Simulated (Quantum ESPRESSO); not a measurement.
# Bands by layer and vacuum level of monolayer Sc2CCl2, part 3 of 9

How far below the vacuum do the levels of monolayer Sc2CCl2 lie, and where along the normal do they sit?

Quantum ESPRESSO 7.5; DFT, PBEsol, plane waves, ultrasoft GBRV pseudopotentials, scalar-relativistic.

So far, gap on the k-mesh (eV): step 2 (the crystal that the slab is cut from) 0.821.

**4. Self-consistent run**

The self-consistent run comes first.

Input file scf.in:

```
&control
  calculation = 'scf'
  prefix = 'pes'
  outdir = './tmp'
  pseudo_dir = './pp'
  tprnfor = .true.
/
&system
  ibrav = 0
  nat = 5
  ntyp = 3
  ecutwfc = 40.0
  ecutrho = 200.0
  occupations = 'smearing'
  nbnd = 28
  smearing = 'fd'
  degauss = 0.00147
/
&electrons
  conv_thr = 3e-08
  mixing_beta = 0.3
  electron_maxstep = 120
  mixing_mode = 'local-TF'
/
ATOMIC_SPECIES
Cl 35.4500 cl_pbesol_v1.4.uspp.F.UPF
Sc 44.9559 sc_pbesol_v1.uspp.F.UPF
C 12.0110 c_pbesol_v1.2.uspp.F.UPF
CELL_PARAMETERS angstrom
 3.377942300 0.000000000 0.000000000
 -1.688971150 2.925383840 0.000000000
 0.000000000 0.000000000 20.791038570
ATOMIC_POSITIONS crystal
Cl 0.333333330 0.666666670 0.637960880
Sc 0.666666670 0.333333330 0.558578540
C 0.000000000 0.000000000 0.500000000
Sc 0.333333330 0.666666670 0.441421460
Cl 0.666666670 0.333333330 0.362039120
K_POINTS automatic
12 12 1 0 0 0
```

The run is started by

```
OMP_NUM_THREADS=1 mpirun -n 4 pw.x -nk 4 -in scf.in > scf.out
```

Log:

```text
[banner, memory and clock lines left out]
Program PWSCF v.7.5 starts

          URL

     Message from routine setup:
     using ibrav=0 with symmetry is DISCOURAGED, use correct ibrav instead

     G-vector sticks info

     bravais-lattice index     =            0
     lattice parameter (alat)  =       6.3834  a.u.
     unit-cell volume          =    1386.4617 (a.u.)^3
     number of atoms/cell      =            5
     number of atomic types    =            3
     number of electrons       =        40.00
     number of Kohn-Sham states=           28
     kinetic-energy cutoff     =      40.0000  Ry
     charge density cutoff     =     200.0000  Ry
     scf convergence threshold =      3.0E-08
     mixing beta               =       0.3000
     number of iterations used =            8  local-TF  mixing
     Exchange-correlation= SLA  PW   PSX  PSC
                           (   1   4  10   8   0   0   0)

     celldm(1)=   6.383386  celldm(2)=   0.000000  celldm(3)=   0.000000
     celldm(4)=   0.000000  celldm(5)=   0.000000  celldm(6)=   0.000000

     crystal axes: (cart. coord. in units of alat)
               a(1) = (   1.000000   0.000000   0.000000 )
               a(2) = (  -0.500000   0.866025   0.000000 )
               a(3) = (   0.000000   0.000000   6.154942 )

     reciprocal axes: (cart. coord. in units 2 pi/alat)
               b(1) = (  1.000000  0.577350 -0.000000 )
               b(2) = (  0.000000  1.154701  0.000000 )
               b(3) = (  0.000000 -0.000000  0.162471 )

     PseudoPot. # 1 for Cl read from file:
     ./pp/cl_pbesol_v1.4.uspp.F.UPF
     Pseudo is Ultrasoft + core correction, Zval =  7.0
     Generated by new atomic code, or converted to UPF format
     Using radial grid of  909 points,  6 beta functions with:
                l(1) =   0
                l(2) =   0
                l(3) =   1
                l(4) =   1
                l(5) =   2
                l(6) =   2
     Q(r) pseudized with  8 coefficients,  rinner =    1.300   1.300   1.300
                                                       1.300   1.300

     PseudoPot. # 2 for Sc read from file:
     ./pp/sc_pbesol_v1.uspp.F.UPF
     Pseudo is Ultrasoft + core correction, Zval = 11.0
     Generated by new atomic code, or converted to UPF format
     Using radial grid of  849 points,  6 beta functions with:
                l(1) =   0
                l(2) =   0
                l(3) =   1
                l(4) =   1
                l(5) =   2
                l(6) =   2
     Q(r) pseudized with  6 coefficients,  rinner =    1.200   1.200   1.200
                                                       1.200   1.200

     PseudoPot. # 3 for C  read from file:
     ./pp/c_pbesol_v1.2.uspp.F.UPF
     Pseudo is Ultrasoft + core correction, Zval =  4.0
     Generated by new atomic code, or converted to UPF format
     Using radial grid of  721 points,  4 beta functions with:
                l(1) =   0
                l(2) =   0
                l(3) =   1
                l(4) =   1
     Q(r) pseudized with  8 coefficients,  rinner =    1.100   1.100   1.100

     atomic species   valence    mass     pseudopotential
     Cl                7.00    35.45000     Cl( 1.00)
     Sc               11.00    44.95590     Sc( 1.00)
     C                 4.00    12.01100     C ( 1.00)

     12 Sym. Ops., with inversion, found

   Cartesian axes

     site n.     atom                  positions (alat units)
         1        Cl     tau(   1) = (  -0.0000000   0.5773503   3.9266121  )
         2        Sc     tau(   2) = (   0.5000000   0.2886751   3.4380185  )
         3        C      tau(   3) = (   0.0000000   0.0000000   3.0774709  )
         4        Sc     tau(   4) = (  -0.0000000   0.5773503   2.7169234  )
         5        Cl     tau(   5) = (   0.5000000   0.2886751   2.2283297  )

     number of k points=    19  Fermi-Dirac smearing, width (Ry)=  0.0015
                       cart. coord. in units 2pi/alat
        k(    1) = (   0.0000000   0.0000000   0.0000000), wk =   0.0138889
        k(    2) = (   0.0000000   0.0962250   0.0000000), wk =   0.0833333
        k(    3) = (   0.0000000   0.1924501   0.0000000), wk =   0.0833333
        k(    4) = (   0.0000000   0.2886751   0.0000000), wk =   0.0833333
        k(    5) = (   0.0000000   0.3849002   0.0000000), wk =   0.0833333
        k(    6) = (   0.0000000   0.4811252   0.0000000), wk =   0.0833333
        k(    7) = (   0.0000000  -0.5773503   0.0000000), wk =   0.0416667
        k(    8) = (   0.0833333   0.1443376   0.0000000), wk =   0.0833333
        k(    9) = (   0.0833333   0.2405626   0.0000000), wk =   0.1666667
        k(   10) = (   0.0833333   0.3367877   0.0000000), wk =   0.1666667
        k(   11) = (   0.0833333   0.4330127   0.0000000), wk =   0.1666667
        k(   12) = (   0.0833333   0.5292377   0.0000000), wk =   0.1666667
        k(   13) = (   0.1666667   0.2886751   0.0000000), wk =   0.0833333
        k(   14) = (   0.1666667   0.3849002   0.0000000), wk =   0.1666667
        k(   15) = (   0.1666667   0.4811252   0.0000000), wk =   0.1666667
        k(   16) = (   0.1666667   0.5773503   0.0000000), wk =   0.0833333
        k(   17) = (   0.2500000   0.4330127   0.0000000), wk =   0.0833333
        k(   18) = (   0.2500000   0.5292377   0.0000000), wk =   0.1666667
        k(   19) = (   0.3333333   0.5773503   0.0000000), wk =   0.0277778

     Dense  grid:    66315 G-vectors     FFT dimensions: (  30,  30, 180)

     Smooth grid:    47217 G-vectors     FFT dimensions: (  25,  25, 160)

     Check: negative core charge=   -0.000002

     Initial potential from superposition of free atoms

     starting charge      39.9954, renormalised to      40.0000

     negative rho (up, down):  3.066E-02 0.000E+00
     Starting wfcs are   38 randomized atomic wfcs

     per-process dynamical memory:    66.6 Mb

     Self-consistent Calculation

     iteration #  1     ecut=    40.00 Ry     beta= 0.30
     Davidson diagonalization with overlap
     ethr =  1.00E-02,  avg # of iterations =  2.0

     negative rho (up, down):  3.013E-02 0.000E+00

     total energy              =    -267.05576039 Ry
     estimated scf accuracy    <       1.39175075 Ry

     iteration #  2     ecut=    40.00 Ry     beta= 0.30
     Davidson diagonalization with overlap
     ethr =  3.48E-03,  avg # of iterations =  1.0

     negative rho (up, down):  2.993E-02 0.000E+00

     total energy              =    -266.88998967 Ry
     estimated scf accuracy    <       0.75575456 Ry

     iteration #  3     ecut=    40.00 Ry     beta= 0.30
[...]
Davidson diagonalization with overlap
     ethr =  2.07E-06,  avg # of iterations =  5.4

     negative rho (up, down):  3.586E-02 0.000E+00

     total energy              =    -266.95726084 Ry
     estimated scf accuracy    <       0.00170719 Ry

     iteration # 12     ecut=    40.00 Ry     beta= 0.30
     Davidson diagonalization with overlap
     ethr =  2.07E-06,  avg # of iterations =  4.8

     negative rho (up, down):  3.463E-02 0.000E+00

     total energy              =    -266.95770575 Ry
     estimated scf accuracy    <       0.00030926 Ry

     iteration # 13     ecut=    40.00 Ry     beta= 0.30
     Davidson diagonalization with overlap
     ethr =  7.73E-07,  avg # of iterations =  1.1

     negative rho (up, down):  3.091E-02 0.000E+00

     total energy              =    -266.95759785 Ry
     estimated scf accuracy    <       0.00028883 Ry

     iteration # 14     ecut=    40.00 Ry     beta= 0.30
     Davidson diagonalization with overlap
     ethr =  7.22E-07,  avg # of iterations =  3.9

     negative rho (up, down):  3.075E-02 0.000E+00

     total energy              =    -266.95764584 Ry
     estimated scf accuracy    <       0.00000248 Ry

     iteration # 15     ecut=    40.00 Ry     beta= 0.30
     Davidson diagonalization with overlap
     ethr =  6.21E-09,  avg # of iterations =  4.5

     negative rho (up, down):  3.080E-02 0.000E+00

     total energy              =    -266.95764847 Ry
     estimated scf accuracy    <       0.00000275 Ry

     iteration # 16     ecut=    40.00 Ry     beta= 0.30
     Davidson diagonalization with overlap
     ethr =  6.21E-09,  avg # of iterations =  1.8

     negative rho (up, down):  3.086E-02 0.000E+00

     total energy              =    -266.95764854 Ry
     estimated scf accuracy    <       0.00000079 Ry

     iteration # 17     ecut=    40.00 Ry     beta= 0.30
     Davidson diagonalization with overlap
     ethr =  1.97E-09,  avg # of iterations =  3.8

     negative rho (up, down):  3.084E-02 0.000E+00

     total energy              =    -266.95764881 Ry
     estimated scf accuracy    <       0.00000034 Ry

     iteration # 18     ecut=    40.00 Ry     beta= 0.30
     Davidson diagonalization with overlap
     ethr =  8.58E-10,  avg # of iterations =  3.2

     negative rho (up, down):  3.084E-02 0.000E+00

     total energy              =    -266.95764885 Ry
     estimated scf accuracy    <       0.00000003 Ry

     iteration # 19     ecut=    40.00 Ry     beta= 0.30
     Davidson diagonalization with overlap
     ethr =  8.18E-11,  avg # of iterations =  4.7

     negative rho (up, down):  3.084E-02 0.000E+00

     End of self-consistent calculation

          k = 0.0000 0.0000 0.0000 (  5899 PWs)   bands (ev):

   -48.0920 -48.0361 -27.0428 -26.7302 -26.7149 -26.7149 -26.6674 -26.6674
   -15.7135 -15.6753  -8.9386  -4.8344  -3.8707  -2.5647  -2.5647  -2.3608
    -2.3608  -1.0870  -0.0946  -0.0946   2.4250   2.4250   2.6578   3.9097
     3.9097   3.9602   3.9602   4.0320

          k = 0.0000 0.0962 0.0000 (  5943 PWs)   bands (ev):

   -48.0891 -48.0349 -27.0354 -26.7623 -26.7219 -26.7038 -26.6848 -26.6691
   -15.6720 -15.6377  -8.8812  -4.7523  -3.9276  -2.6821  -2.6434  -2.5821
    -2.4045  -1.0391  -0.3476  -0.1603   2.2812   2.5492   2.7373   3.8168
     3.9097   3.9400   4.0461   4.3254

          k = 0.0000 0.1925 0.0000 (  5971 PWs)   bands (ev):

   -48.0810 -48.0317 -27.0159 -26.8233 -26.7396 -26.7347 -26.6955 -26.6745
   -15.5574 -15.5331  -8.7223  -4.5307  -4.0482  -3.2866  -3.0690  -2.6412
    -2.5232  -0.9980  -0.8177  -0.2858   1.8800   2.8677   2.9546   3.7665
     3.8922   4.0223   4.2702   4.9165

          k = 0.0000 0.2887 0.0000 (  5975 PWs)   bands (ev):

   -48.0695 -48.0278 -26.9953 -26.8980 -26.7896 -26.7623 -26.6980 -26.6833
   -15.3973 -15.3846  -8.4981  -4.2545  -4.1514  -4.0097  -3.6665  -2.7449
    -2.6816  -1.2557  -0.9587  -0.3715   1.4122   3.2391   3.2967   3.8701
     3.9692   4.1542   4.5424   5.4938

          k = 0.0000 0.3849 0.0000 (  5921 PWs)   bands (ev):

   -48.0571 -48.0248 -27.0013 -26.9599 -26.8217 -26.7838 -26.7069 -26.6932
   -15.2326 -15.2291  -8.2580  -4.6606  -4.5084  -4.0703  -3.8688  -2.8735
    -2.8282  -1.5828  -0.9466  -0.3978   1.0155   3.6299   3.7593   3.8938
     4.2711   4.3396   4.7723   5.8197

          k = 0.0000 0.4811 0.0000 (  5901 PWs)   bands (ev):

   -48.0468 -48.0238 -27.0414 -26.9886 -26.8182 -26.7991 -26.7201 -26.7007
[...]
4.5149   4.6538   4.9263   5.7324

          k = 0.0000-0.5774 0.0000 (  5918 PWs)   bands (ev):

[...]
4.7412   4.7561   4.9886   5.4962

          k = 0.0833 0.1443 0.0000 (  5965 PWs)   bands (ev):

[...]
3.8857   3.9961   4.1416   4.7573

          k = 0.0833 0.2406 0.0000 (  5964 PWs)   bands (ev):

[...]
3.9977   4.1140   4.3554   5.3072

          k = 0.0833 0.3368 0.0000 (  5940 PWs)   bands (ev):

[...]
4.1399   4.3425   4.6349   5.7284

          k = 0.0833 0.4330 0.0000 (  5920 PWs)   bands (ev):

[...]
4.3874   4.5751   4.8672   5.8303

          k = 0.0833 0.5292 0.0000 (  5910 PWs)   bands (ev):

[...]
4.7162   4.7697   4.9637   5.6718

          k = 0.1667 0.2887 0.0000 (  5933 PWs)   bands (ev):

[...]
4.2423   4.4271   4.4365   5.6647

          k = 0.1667 0.3849 0.0000 (  5909 PWs)   bands (ev):

[...]
4.4229   4.7022   4.8263   5.8325

          k = 0.1667 0.4811 0.0000 (  5908 PWs)   bands (ev):

[...]
4.4519   4.8820   5.0978   5.8228

          k = 0.1667 0.5774 0.0000 (  5888 PWs)   bands (ev):

[...]
4.6841   4.7468   5.2066   5.7851

          k = 0.2500 0.4330 0.0000 (  5906 PWs)   bands (ev):

[...]
-15.0653 -15.0649  -7.9919  -4.7638  -4.7240  -3.8331  -3.7597  -3.6943
    -3.6347  -1.7360  -1.1822  -0.8292   2.4445   2.5420   4.0564   4.2917
     4.4271   4.8955   5.3074   5.9097

          k = 0.2500 0.5292 0.0000 (  5885 PWs)   bands (ev):

   -48.0352 -48.0256 -26.9986 -26.9682 -26.9102 -26.8032 -26.7561 -26.7238
   -15.0032 -15.0020  -7.8853  -4.8214  -4.7775  -4.0082  -3.9733  -3.7080
    -3.6477  -1.8032  -1.3811  -0.7537   2.3916   3.1783   3.9694   4.1780
     4.4062   4.7300   5.6186   5.7237

          k = 0.3333 0.5774 0.0000 (  5922 PWs)   bands (ev):

   -48.0293 -48.0293 -26.9611 -26.9611 -26.9585 -26.8171 -26.7408 -26.7408
   -14.9796 -14.9796  -7.8477  -4.5880  -4.5877  -4.3508  -4.3508  -3.6428
    -3.6428  -1.6580  -1.6580  -0.7193   2.9354   3.3006   3.3006   4.3375
     4.4609   4.4609   5.6459   5.9895

     the Fermi energy is     0.2838 ev

!    total energy              =    -266.95764885 Ry
     estimated scf accuracy    <       0.00000001 Ry
     smearing contrib. (-TS)   =      -0.00000000 Ry
     internal energy E=F+TS    =    -266.95764885 Ry

     The total energy is F=E-TS. E is the sum of the following terms:
     one-electron contribution =   -1741.06765070 Ry
     hartree contribution      =     873.19864574 Ry
     xc contribution           =     -48.91305499 Ry
     ewald contribution        =     649.82441110 Ry

     convergence has been achieved in  19 iterations

     negative rho (up, down):  3.084E-02 0.000E+00

     Forces acting on atoms (cartesian axes, Ry/au):

     atom    1 type  1   force =     0.00000000    0.00000000    0.00316902
     atom    2 type  2   force =    -0.00000000    0.00000000    0.00324928
     atom    3 type  3   force =     0.00000000    0.00000000    0.00000000
     atom    4 type  2   force =     0.00000000    0.00000000   -0.00324928
     atom    5 type  1   force =    -0.00000000   -0.00000000   -0.00316902

     Total force =     0.006419     Total SCF correction =     0.000280

     XML data file, charge density, pseudopotentials, collected wavefunctions

                                        0.00s GPU  (     426 calls)
```

Run time: 39 s. Hardware: 4 MPI ranks of Intel Xeon Platinum 8259CL at 2.50GHz (Skylake/Cascade Lake), shared host.

This step gave:

- free energy: -3632.1438 eV
- Fermi energy: 0.2838 eV
- gap on the k-mesh: 0.7576 eV

**5. Planar potential and vacuum level**

pp.x writes the bare plus Hartree potential and average.x takes its planar mean, whose flat part in the vacuum is the vacuum level.

Input file pp.in:

```
&inputpp
  prefix = 'pes'
  outdir = './tmp'
  filplot = 'v.dat'
  plot_num = 11
/
```

Input file average.in:

```
1
v.dat
1.0
400
3
3.779
```

The run is started by

```
OMP_NUM_THREADS=1 pp.x -in pp.in > pp.out
OMP_NUM_THREADS=1 average.x < average.in > average.out
```

Log:

```text
[banner, memory and clock lines left out]
Program POST-PROC v.7.5 starts

          URL

     ./tmp/pes.save/

     IMPORTANT: XC functional enforced from input :
     Exchange-correlation= PBESOL
                           (   1   4  10   8   0   0   0)
     Any further DFT definition will be discarded
     Please, verify this is what you really want

     G-vector sticks info

     Check: negative core charge=   -0.000002

     negative rho (up, down):  3.084E-02 0.000E+00

     Calling punch_plot, plot_num =  11
     Writing data to file  v.dat
     Message from routine chdens:
     namelist plot not found or invalid, exiting
```

Elapsed: 4.1 s, on 1 MPI rank.

Numbers from this step:

| Item | Value |
| --- | --- |
| ionisation potential, upper face | 5.877 eV |
| upper vacuum level less the lowest empty level (Kohn–Sham affinity) | 5.119 eV |
| ionisation potential, lower face | 5.877 eV |

From the valence-band maximum. The planar mean, electrostatic potential by z:

```
z (Å)  planar mean, electrostatic potential (eV)
  0.0                                       5.88
  0.5                                       5.88
  1.0                                       5.88
  1.5                                       5.88
  2.0                                       5.88
  2.5                                       5.88
  3.0                                       5.88
  3.5                                       5.88
  4.0                                       5.88
  4.5                                       5.88
  5.0                                       5.87
  5.5                                       5.83
  6.0                                       5.64
  6.5                                       4.52
  7.0                                      -1.60
  7.5                                      -13.1
  8.0                                      -5.46
  8.5                                      -4.07
  9.0                                      -10.1
  9.5                                      -8.28
 10.0                                      -4.43
 10.5                                      -5.99
 11.0                                      -4.96
 11.5                                      -10.3
 12.0                                      -7.80
 12.5                                      -2.70
 13.0                                      -10.2
 13.5                                      -9.71
 14.0                                       2.17
 14.5                                       5.22
 15.0                                       5.76
 15.5                                       5.86
 16.0                                       5.87
 16.5                                       5.88
 17.0                                       5.88
 17.5                                       5.88
 18.0                                       5.88
 18.5                                       5.88
 19.0                                       5.88
 19.5                                       5.88
 20.0                                       5.88
 20.5                                       5.88
```

(Continued in part 4 of 9.)

[Logs are printed without paths, hosts, clocks, repeated set-up lines and the standing remarks that a program may print on its own settings, such as how far it seeks lower states.]

[Hosts, paths, dates, database ids (printed as entryN), source tags and the programs' standing remarks are cut or masked in the printed files.]

[Maps of the electrostatic potential energy from the unnamed code leave out the sawtooth potential of an applied field or a dipole correction, so their vacuum need not be flat; work functions include it.]
